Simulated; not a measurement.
## Quasi-harmonic thermodynamics of BeSe (F-43m)

Wanted: α(T), C_P(T) and B(T) of BeSe in the quasi-harmonic approximation.

Experimental results on record:
- bulk modulus 92 GPa near room temperature (given in “High-Throughput Prediction of Finite-Temperature Properties using the Quasi-Harmonic Approximation”, 2016, arXiv:1603.06924)

Method: DFT RPBE, scalar-relativistic, plane waves, PAW.

This is a report of a sequence of runs, with most program output left out.

The database entry behind the starting cell differs from later determinations by our own check (about 1.3 % short), so it need not match the best structure at ambient conditions.

## Step 1: Starting point

It takes space group F-43m (No. 216, cubic). The conventional cell has a = 5.070 Å, b = 5.070 Å, c = 5.070 Å, α = 90.00°, β = 90.00°, γ = 90.00°. Nearest to Be lie 4 Se at 2.20 Å. Se has 4 Be at 2.20 Å nearest. Farther neighbours and most contacts between anions are not listed.

## Step 2: Probe on a coarse mesh

Before spending time, one coarse run tells the gap and the pressure of the starting cell.

Contents of input.yaml:

```yaml
crystal:
  lattice:
    - [0.0, 2.535, 2.535]
    - [2.535, 0.0, 2.535]
    - [2.535, 2.535, 0.0]
  atoms:
    - { symbol: Be, position: [0.0, 0.0, 0.0] }
    - { symbol: Se, position: [0.25, 0.25, 0.25] }
kpoints:
  mp_grid: { grid: [6, 6, 6] }
hamiltonian:
  xc: rpbe
scf:
  occupations: { method: gaussian, width: 0.1 }
output:
  forces: true
  stress: true
  eigenvalues: true
```

Command:

```console
$ dft run input.yaml --threads 4 --pin off --max-ram 8192MiB --backend cpu --events-out ev --progress --plain --runs-dir out
```

The job ended after 0.35 s (4 threads of Arm Neoverse V2, shared host; peak memory 0.27 GiB; 0.82 s of CPU time).

A gap read on the k-mesh alone can miss the band edges.

This step gave:

| Item | Value |
| --- | --- |
| pressure | 7.582 GPa |
| gap on the k-mesh | 2.638 eV |
| volume per atom | 16.29 Å³ |

The start is under 7.6 GPa at this level and looks like an insulator or semiconductor on this mesh.

## Step 3: Relaxation

Phonons are second derivatives about a minimum, so cell and atoms are relaxed first, inside the symmetry of the start.

input.yaml, the sections that differ from step 2:

```yaml
kpoints:
  mp_grid: { grid: [8, 8, 8] }
scf:
  occupations: { method: gaussian, width: 0.02 }
relax:
  adjacent_minimum: "off"
  f_tol: 0.005
  max_steps: 80
  cell: { stress_tol: 0.05 }
# crystal, hamiltonian, output: as in step 2
```

The job ended after 2 s (4 threads; peak memory 0.32 GiB).

Relaxation path:

```csv
step,energy less that of the first step (eV),largest force component (eV/Å),pressure (GPa),volume (Å³)
1,0.0000,0.0000,7.54,32.58
2,-0.0625,0.0000,1.67,34.84
3,-0.0665,0.0000,0.19,35.54
4,-0.0665,0.0000,0.01,35.63
5*,-0.0668,0.0000,0.01,35.63
```

Relaxation steps marked * repeat the geometry before them on a plane-wave basis chosen anew for their cell, so energy and pressure can jump there.

The run keeps the 24 symmetry operations that it works with, so distortions that break them were not tested.

| conventional cell, symmetrised | before | after | change |
| --- | --- | --- | --- |
| a (Å) | 5.070 | 5.223 | +3.0 % |
| b (Å) | 5.070 | 5.223 | +3.0 % |
| c (Å) | 5.070 | 5.223 | +3.0 % |
| volume (Å³/atom) | 16.29 | 17.82 | +9.4 % |

Final coordinates:

```xyz
2
Lattice="0.0000 2.6117 2.6117 2.6117 0.0000 2.6117 2.6117 2.6117 0.0000" Properties=species:S:1:pos:R:3 pbc="T T T"
Be    0.0000    0.0000    0.0000
Se    1.3059    1.3059    1.3059
```

Numbers from this step:

- pressure: 0.01438 GPa
- gap on the k-mesh: 2.843 eV
- volume per atom: 17.82 Å³

The relaxation ends with a pressure of 0.01 GPa.

## Step 4: A second relaxation

The relaxation is run once more from where the first one ended, as the script does after a large change of volume or of the gap, with mesh and occupations reviewed.

input.yaml, the sections that differ from step 3:

```yaml
crystal:
  lattice:
    - [0.0, 2.6117445807, 2.6117445807]
    - [2.6117445807, 0.0, 2.6117445807]
    - [2.6117445807, 2.6117445807, 0.0]
  atoms:
    - { symbol: Be, position: [0.0, 0.0, 0.0] }
    - { symbol: Se, position: [0.25, 0.25, 0.25] }
output:
  forces: true
  stress: true
  eigenvalues: true
  write_density: true
  write_potential: true
  elf: true
  volumetric_format: npy
# kpoints, hamiltonian, scf, relax: as in step 3
```

Wall time 1 s (4 threads); peak memory 0.32 GiB; 3.2 s of CPU time.

Little changed from the start: no atom moved by 0.005 Å and no cell edge by 0.1 %.

Numbers from this step:

```
pressure : 0.01439 GPa
```

ELF in the ac plane of a cell with a along [110], b along [-110] and c along [001] of the cube at fractional y = 0.000, with atoms of Be and Se within 0.2 Å of it. It is the smooth field of the valence electrons, not physical close to the nuclei.

Ten even steps from '_' (0.01) to '@' (0.89), each cell a mean:
```
__--%%@@%%%%%%@@%%--__..**@@@@%%%%@@@@**..
::##@@@@%%##%%@@@@##::==@@@@@@%%%%@@@@@@==
--##@@@@**--**@@@@##--++@@@@##====##@@@@++
::**%%%%==..==%%%%++::--##%%**::::**%%##--
..--##%%##++##%%##--__::++####****####++..
__..++##%%%%%%##++..____--**%%%%%%%%**--__
____::++######++::______..--**####**--..__
______..------..____________::----::______
__________________________________________
..__________________....________________..
::::..__________..::::::..____________..::
--::..__________..::--::::..________..::::
......::......::..........::........::....
____==++**++**++==______::++**++++**++::__
```
Columns run along a (7.4 Å), rows up along c (5.2 Å), edges of the conventional cell, whose origin can differ from the input's. Atoms in or near the plane, at fractional coordinates: Be at (0.50, 0.00), Be at (0.00, 0.00), Se at (0.75, 0.75), Se at (0.25, 0.75).

Electrostatic potential energy in the ac plane of a cell with a along [110], b along [-110] and c along [001] of the cube at fractional y = 0.000, with atoms of Be and Se within 0.2 Å of it. With pseudopotentials it is smooth inside the atoms' cores, unlike the true potential.

Ten even steps from '_' (-25 eV) to '@' (11 eV), each cell a mean:
```
__..##%%##**##%%**..____==####****####==__
==**##++------++##**==++####==----==####++
%%%%##--++**++--##%%%%%%%%++==****==++%%%%
@@@@**--**##**--##@@@@@@%%====##**====%%@@
@@@@##====++====%%@@@@@@@@**--++++--**@@@@
@@@@@@##======##@@@@@@@@@@%%++====**%%@@@@
@@@@@@@@%%%%%%@@@@@@@@@@@@@@@@%%%%@@@@@@@@
@@@@@@@@@@@@@@@@@@@@@@@@@@@@@@@@@@@@@@@@@@
@@@@@@@@@@@@@@@@@@@@@@@@@@@@@@@@@@@@@@@@@@
@@@@@@@@@@@@@@@@@@@@@@@@@@@@@@@@@@@@@@@@@@
@@@@@@@@@@@@@@@@@@@@@@@@@@@@@@@@@@@@@@@@@@
##%%@@@@@@@@@@@@%%%%####%%@@@@@@@@@@@@%%##
..==##@@@@@@@@@@##==..::**%%@@@@@@@@%%**::
__..**%%@@@@@@%%**______--%%@@@@@@@@%%--__
```
Columns run along a (7.4 Å; values clipped at the 3rd and 97th percentile), rows up along c (5.2 Å), edges of the conventional cell, whose origin can differ from the input's. Atoms in or near the plane, at fractional coordinates: Be at (0.50, 0.00), Be at (0.00, 0.00), Se at (0.75, 0.75), Se at (0.25, 0.75).

Valence density in the ac plane of a cell with a along [110], b along [-110] and c along [001] of the cube at fractional y = 0.000, with atoms of Be and Se within 0.2 Å of it. It is the smooth field of the valence electrons, not physical close to the nuclei.

Ten steps, logarithmic in the rise over the least value, from '0' (0 e/Å³) to '9' (34 e/Å³), each cell a mean:
```
011111111100111111110
011234321101123443211
012378732100125885210
001489841000126996210
001257521000024664200
000123210000012222100
000011100000001111000
000000000000000000000
000000000000000000000
000000000000000000000
000000000000000000000
000000000000000000000
000000000000000000000
000000000000000000000
```
Columns run along a (7.4 Å), rows up along c (5.2 Å), edges of the conventional cell, whose origin can differ from the input's. Atoms in or near the plane, at fractional coordinates: Be at (0.50, 0.00), Be at (0.00, 0.00), Se at (0.75, 0.75), Se at (0.25, 0.75).

## Step 5: Tight relaxation

The thresholds are tightened for a last relaxation ahead of the phonons, and where mesh or smearing change with them the cell follows.

input.yaml, the sections that differ from step 4:

```yaml
scf:
  occupations: { method: fixed }
output:
  forces: true
  stress: true
  eigenvalues: true
relax:
  adjacent_minimum: "off"
  f_tol: 0.001
  max_steps: 60
  cell: { stress_tol: 0.01 }
# crystal, kpoints, hamiltonian: as in step 4
```

Elapsed: 1.3 s, on 4 threads; peak memory 0.31 GiB; 4.2 s of CPU time.

Little changed from the start: no atom moved by 0.005 Å and no cell edge by 0.1 %.

Numbers from this step:

| Property | Result |
| --- | --- |
| pressure | 0.002218 GPa |
| gap on the k-mesh | 2.844 eV |

The residual pressure is 0.0022 GPa, small enough for phonons.

## Step 6: An input with a fault

This input was changed on purpose, to see how the program answers.

The cell differs from the one that the last finished run ended in (a 3.694 → 4.063 Å, b 3.694 → 4.063 Å, c 3.694 → 4.063 Å).

Contents of input.yaml:

```yaml
crystal:
  lattice:
    - [0.0, 2.8730840023, 2.8730840023]
    - [2.8730840023, 0.0, 2.8730840023]
    - [2.8730840023, 2.8730840023, 0.0]
  atoms:
    - { symbol: Be, position: [0.0, 0.0, 0.0] }
    - { symbol: Se, position: [0.25, 0.25, 0.25] }
kpoints:
  mp_grid: { grid: [8, 8, 8] }
hamiltonian:
  xc: rpbe
scf:
  occupations: { method: fixed }
  max_iter: 80
output:
  eigenvalues: true
phonons:
  method: dfpt
  qmesh: [2, 2, 2]
  thermal_expansion: {}
```

Elapsed: 80 s, on 4 threads; peak memory 0.59 GiB; 4.6 min of CPU time.

The run finished. A setting was moved off its sound value on purpose, so it serves as a test and not as the result.

The fault put into the input: a lattice 10 % too large as the start.

## Step 7: The quasi-harmonic study

Thermal expansion follows from how the free energy of the vibrations (and of the electrons in a metal) changes with strain, so the program makes strained cells, their phonons and a fit in one run.

Contents of input.yaml:

```yaml
crystal:
  lattice:
    - [0.0, 2.6118945476, 2.6118945476]
    - [2.6118945476, 0.0, 2.6118945476]
    - [2.6118945476, 2.6118945476, 0.0]
  atoms:
    - { symbol: Be, position: [0.0, 0.0, 0.0] }
    - { symbol: Se, position: [0.25, 0.25, 0.25] }
kpoints:
  mp_grid: { grid: [8, 8, 8] }
hamiltonian:
  xc: rpbe
scf:
  occupations: { method: fixed }
output:
  eigenvalues: true
phonons:
  method: dfpt
  qmesh: [4, 4, 4]
  temperatures: { t_max: 800.0, t_step: 50 }
  thermal_expansion: {}
```

Run time: 5.7 min. Hardware: 4 threads; peak memory 0.97 GiB.

This step gave:

| Item | Value |
| --- | --- |
| pressure | 0.001723 GPa |
| volume expansion coefficient at 298 K | 25.90 1e-6/K |
| C_P at 298 K | 20.37 J/mol-atom/K |
| entropy at 298 K | 22.45 J/mol-atom/K |
| isothermal bulk modulus at 298 K | 67.33 GPa |
| Grüneisen parameter at 298 K | 0.9372 |
| volume at 298 K | 18.05 Å³/atom |
| principal linear expansion coefficients at 298 K | 8.632, 8.632, 8.632 1e-6/K |

Strained cells of the study; zero-point energy where phonons were solved; the pressures are stresses at a fixed cutoff and can carry an offset from the finite basis. Expansion cells, by row:

```csv
cell,|a| (Å),|b| (Å),|c| (Å),V (Å³/atom),E - E_lowest (meV/atom),"pressure, compression positive (GPa)",gap (eV),zero-point energy (meV/atom)
1,3.694,3.694,3.694,17.82,0,-0.002,2.844,-
2,3.723,3.723,3.723,18.25,2.205,-1.613,2.892,-
3,3.664,3.664,3.664,17.4,2.283,1.766,2.792,-
4,3.694,3.694,3.694,17.82,0,-0.017,2.844,57.98
5,3.712,3.712,3.712,18.09,0.892,-1.042,2.875,56.89
6,3.727,3.727,3.727,18.3,2.766,-1.797,2.898,56.04
7,3.743,3.743,3.743,18.55,6.143,-2.619,2.924,55.08
8,3.657,3.657,3.657,17.3,3.539,2.221,2.779,-
9,3.676,3.676,3.676,17.56,0.867,1.07,2.812,-
10,3.768,3.768,3.768,18.92,13.61,-3.771,2.961,-
```

Quasi-harmonic; a, b, c are the run's own cell vectors. Expansion, by row:

```csv
T (K),a (Å),b (Å),c (Å),alpha (deg),beta (deg),gamma (deg),cell volume (Å³/cell),alpha_a (1e-6/K),alpha_b (1e-6/K),alpha_c (1e-6/K),alpha_V (1e-6/K),C_P (J/mol-atom/K),C_V (J/mol-atom/K),S (J/mol-atom/K),B_T (GPa),B_S (GPa),Grueneisen,extrapolation,fit error (1e-6/K)
0,3.705,3.705,3.705,60,60,60,35.97,0,0,0,0,0,0,0,68.98,68.98,-,0,0
50,3.705,3.705,3.705,60,60,60,35.97,0.68,0.68,0.68,2.03,3.86,3.859,1.517,68.96,68.96,0.393,0,0
100,3.706,3.706,3.706,60,60,60,35.98,2.35,2.35,2.35,7.06,9.446,9.442,6.065,68.83,68.86,0.557,0,0
150,3.706,3.706,3.706,60,60,60,36,4.42,4.42,4.42,13.25,13.5,13.48,10.69,68.57,68.67,0.731,0,0
200,3.707,3.707,3.707,60,60,60,36.03,6.27,6.27,6.27,18.8,16.62,16.57,15.02,68.2,68.42,0.84,0,0.01
250,3.709,3.709,3.709,60,60,60,36.07,7.66,7.66,7.66,22.97,18.86,18.76,18.99,67.77,68.12,0.901,0,0.01
298.1,3.71,3.71,3.71,60,60,60,36.11,8.63,8.63,8.63,25.9,20.37,20.23,22.45,67.33,67.81,0.937,0,0.01
300,3.71,3.71,3.71,60,60,60,36.11,8.66,8.66,8.66,25.99,20.42,20.27,22.57,67.31,67.8,0.938,0,0.01
350,3.712,3.712,3.712,60,60,60,36.16,9.4,9.4,9.4,28.21,21.53,21.33,25.81,66.82,67.46,0.962,0,0.01
400,3.714,3.714,3.714,60,60,60,36.21,9.96,9.96,9.96,29.89,22.34,22.08,28.74,66.33,67.1,0.979,0,0.01
450,3.715,3.715,3.715,60,60,60,36.27,10.4,10.4,10.4,31.21,22.95,22.63,31.41,65.82,66.73,0.991,0,0.01
500,3.717,3.717,3.717,60,60,60,36.33,10.76,10.76,10.76,32.28,23.41,23.04,33.85,65.3,66.36,1.001,0,0.01
550,3.719,3.719,3.719,60,60,60,36.39,11.06,11.06,11.06,33.19,23.79,23.36,36.1,64.78,65.97,1.009,0,0.01
600,3.722,3.722,3.722,60,60,60,36.45,11.33,11.33,11.33,33.98,24.09,23.6,38.18,64.25,65.58,1.015,0,0.01
650,3.724,3.724,3.724,60,60,60,36.51,11.56,11.56,11.56,34.68,24.34,23.8,40.12,63.72,65.19,1.021,0,0.01
700,3.726,3.726,3.726,60,60,60,36.57,11.77,11.77,11.77,35.32,24.56,23.95,41.93,63.18,64.79,1.026,0,0.01
750,3.728,3.728,3.728,60,60,60,36.64,11.97,11.97,11.97,35.91,24.75,24.08,43.63,62.64,64.38,1.031,0,0.02
800,3.73,3.73,3.73,60,60,60,36.71,12.16,12.16,12.16,36.48,24.91,24.18,45.24,62.1,63.98,1.035,0,0.03
```

Table of expansion coefficient by temperature; values in 1e-6/K:

```
temperature (K)  volume  principal 1
              0       0            0
             50    2.03         0.68
            100    7.06         2.35
            150    13.2         4.42
            200    18.8         6.27
            250    23.0         7.66
            298    25.9         8.63
            300    26.0         8.66
            350    28.2          9.4
            400    29.9         9.96
            450    31.2         10.4
            500    32.3         10.8
            550    33.2         11.1
            600    34.0         11.3
            650    34.7         11.6
            700    35.3         11.8
            750    35.9         12.0
            800    36.5         12.2
```

At 298 K the volume expansion is 25.9 × 10⁻⁶/K and B_T is 67.3 GPa. The program raised the cutoff to 487.2 eV by itself: with no cutoff typed, the study takes about 1.16 times the default for its relaxations and scales it with the volume for the phonons.

## Step 8: Outcome

```
settings of these figures                        : RPBE, 487.2 eV, k 8×8×8, q 4×4×4
volume expansion coefficient at 298 K            : 25.90 1e-6/K
C_P at 298 K                                     : 20.37 J/mol-atom/K
entropy at 298 K                                 : 22.45 J/mol-atom/K
isothermal bulk modulus at 298 K                 : 67.33 GPa
Grüneisen parameter at 298 K                     : 0.9372
volume at 298 K                                  : 18.05 Å³/atom
principal linear expansion coefficients at 298 K : 8.632, 8.632, 8.632 1e-6/K
```

In words: Near room temperature BeSe expands by 25.9 × 10⁻⁶/K in volume by RPBE, with C_P = 20.4 J/(mol K) per mole of atoms and B_T = 67.3 GPa. C_P at room temperature is 82 % of the classical 3R an atom, so the stiffest modes are still partly frozen out. A measured bulk modulus near room temperature is 92 GPa (arXiv:1603.06924); the calculated 67.3 GPa differs by -27 %. The table does not say whether its value is isothermal or adiabatic. The interpolation has no quadrupole term, so branches near the zone centre are less sure, since this crystal has sites that are not centres of inversion. The PAW files were made for PBE and are used here under another functional, for which the program regenerates the frozen cores. The cell of these runs is 9 % larger in volume than the database cell; frequencies and all that rests on them shift with it.

[Logs are printed without paths, hosts, clocks, repeated set-up lines and the standing remarks that a program may print on its own settings, such as how far it seeks lower states.]

[Hosts, paths, dates, database ids (printed as entryN), source tags and the programs' standing remarks are cut or masked in the printed files.]

[A step with changed settings may run another functional than the one named; its input shows which.]
